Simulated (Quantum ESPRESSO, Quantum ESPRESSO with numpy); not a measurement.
# SiC (Moissanite 3C): gap against imposed strain, fitted and tested on a withheld row

System: SiC (Moissanite 3C), 1 Si and 1 C in the cell. From the study “SiC (Moissanite 3C) under biaxial strain, [001] free”.

Method: DFT PBE, scalar-relativistic, plane waves, PseudoDojo norm-conserving pseudopotentials, table sr-pbe-0.4.1-standard (Quantum ESPRESSO 7.5). Settings shared by all rows: cutoff 82 Ry, 8×8×8 k-mesh. Under compression the gap changes by -100 meV for each per cent of compression (line through 5 points, worst residual 0 meV). Under tension the gap changes by -155 meV for each per cent of tension (line through 5 points, worst residual 2 meV). The strain splits the valence top: the next level lies 116 meV below it at -1 % and 109 meV below it at +1 %. Without spin–orbit coupling, spacings that are not well above its splitting, and the hole masses, are not those of the real crystal. Semilocal functionals usually give gaps that are too small, and light masses that are too light along with them.

In-plane strain imposed, axis [001] free.

The table, with one value held back:

```tsv
imposed strain	gap (eV)
-0.02	1.1742
-0.015	1.2249
-0.01	1.2752
-0.005	1.3252
0	1.3750
0.005	?
0.01	1.2167
0.015	1.1404
0.02	1.0654
```

Choose a law, fit it, and give the withheld gap (imposed strain = 0.005).

**Law.** Strain of this kind splits degenerate edges, and another branch bounds the gap on each side of zero, so two straight lines meet in a kink at x = 0, where x is the imposed strain. In symbols, E_g = c0 + c1 min(x, 0) + c2 max(x, 0), with gap in eV.

**Fit.** Least squares on 8 rows gives c0 = 1.37445, c1 = 9.98281 and c2 = -15.5439.

```tsv
imposed strain	computed	fit	computed − fit
-0.02	1.1742	1.17479	-0.00059
-0.015	1.2249	1.22471	0.00019
-0.01	1.2752	1.27462	0.00058
-0.005	1.3252	1.32454	0.00066
0	1.3750	1.37445	0.00055
0.01	1.2167	1.21901	-0.00231
0.015	1.1404	1.14129	-0.00089
0.02	1.0654	1.06357	0.00183
```

The gap moves by -99.8 meV for each per cent of compression and by -155 meV for each per cent of tension.

**Prediction.** At imposed strain = 0.005 the law predicts 1.29673 eV. The computed value is 1.2946 eV, 0.00213 below the prediction (0.2 % of it). The row lies between fitted rows, so this is an interpolation. The miss is 1.8 times the rms residual of the fit, 0.00117.

Measured cost of this study's runs, whether or not they are used above (Quantum ESPRESSO's pw.x, PBE, SiC, 2 atoms, cutoff 82 Ry), all on 4 MPI ranks of Intel Xeon at 2.70GHz, shared host:

| run | k-mesh | dense mesh | runs | wall time |
| --- | --- | --- | --- | --- |
| SCF | 8×8×8 | – | 20 | 4.5 to 9.3 s each |
| cell relaxation | 8×8×8 | – | 1 | 19 s |
| states at fixed density | 16×16×16 | 16×16×16 | 1 | 15 s |
| bands at fixed density | – | – | 26 | 3.1 to 25 s each |
| states at fixed density | 12×12×12 | 12×12×12 | 8 | 15 to 17 s each |

Each time is that of one step. Some steps read the files of earlier runs, which need not all be listed here.

[Launcher and loader lines and one remark on files are left out of these logs.]

[Logs are printed without paths, hosts, clocks, repeated set-up lines and the standing remarks that a program may print on its own settings, such as how far it seeks lower states.]

[Hosts, paths, dates, database ids (printed as entryN), source tags and the programs' standing remarks are cut or masked in the printed files.]
